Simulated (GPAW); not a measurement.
Consider Cu2Se (Berzelianite, F-43m).

```xyz
3
Lattice="0.0000 2.9200 2.9200 2.9200 0.0000 2.9200 2.9200 2.9200 0.0000" Properties=species:S:1:pos:R:3 pbc="T T T"
Se    0.0000    0.0000    0.0000
Cu    2.9200    2.9200    2.9200
Cu    4.3800    4.3800    4.3800
```

Absorber: atom 1, with 4 Cu at 2.53 Å and 6 Cu at 2.92 Å (10-fold, site symmetry -43m). Method: GPAW, PBE, excited-electron core hole (neutral cell), 18-atom cell with 7.2 Å between holes, 3×3×3 k points, dipole transitions, Gaussian full width 2.33 eV up to 4 eV, rising linearly to 3.5 eV at 25 eV.

The database entry behind the starting cell is an old determination (1945), so it need not match the best structure at ambient conditions.

Q: Predict the near-edge structure at the Se K edge.

Main maxima up to 30 eV above the zero (height): 3.8 eV (1.97), 14.4 eV (1.01) and 23.4 eV (1.05). A K edge sees empty p states on the absorber. 

The Se K spectrum (energy from the lowest empty level; intensity scaled to a mean of 1 over the first 20 eV):

```
E (eV)  intensity
  -2.0       0.02
  -1.0       0.16
   0.0       0.56
   1.0       1.07
   2.0       1.49
   3.0       1.84
   4.0       1.96
   5.0       1.68
   6.0       1.29
   7.0       0.98
   8.0       0.64
   9.0       0.41
  10.0       0.42
  11.0       0.58
  12.0       0.74
  13.0       0.89
  14.0       1.00
  15.0       1.00
  16.0       0.90
  17.0       0.80
  18.0       0.76
  19.0       0.77
  20.0       0.83
  21.0       0.90
  22.0       0.99
  23.0       1.04
  24.0       1.04
  25.0       0.98
  26.0       0.91
  27.0       0.88
  28.0       0.92
  29.0       1.01
  30.0       1.07
  31.0       1.04
```

The script folds with a Gaussian, whereas the core hole's own line is a Lorentzian, so the onset is too steep and the first peak too high. The unit cell's mesh shows no gap over 0.35 eV. That is right for a metallic compound; for a small-gap or correlated insulator it would be the fault of the functional or of the assumed magnetic order, and the hole would be screened too well. The mesh is coarse (0.35 Å⁻¹ between points), so small maxima may be mesh ripples. Lifetime broadening is put in by hand, and intensities beyond about 20 eV depend on it and on the partial waves. The structure is a published determination, not relaxed.

Wall times of the underlying runs (GPAW, PBE, Cu2Se, cutoff 430 eV), all on 4 MPI ranks of Arm Neoverse V2, shared host:

| run | atoms | k-mesh | spectrum's k-mesh | empty bands | core hole | wall time |
| --- | --- | --- | --- | --- | --- | --- |
| SCF | 3 | 7×7×7 | – | – | – | 4 s |
| core-level spectrum | 18 | 3×3×3 | 3×3×3 | 180 | XCH | 3.6 min |

[Banner, clock and machine lines of the logs are left out without a mark of their own.]

[Logs are printed without paths, hosts, clocks, repeated set-up lines and the standing remarks that a program may print on its own settings, such as how far it seeks lower states.]

[Hosts, paths, dates, database ids (printed as entryN), source tags and the programs' standing remarks are cut or masked in the printed files.]

[Lists of maxima count a maximum above −3 eV only where it reaches 4 % of the highest in the window and stands out from its surroundings by 2 % of it (1.5 % where it reaches 55 %); shoulders and weaker maxima are passed over, and of the rest the first, up to two pre-edge ones and the few strongest are named.]
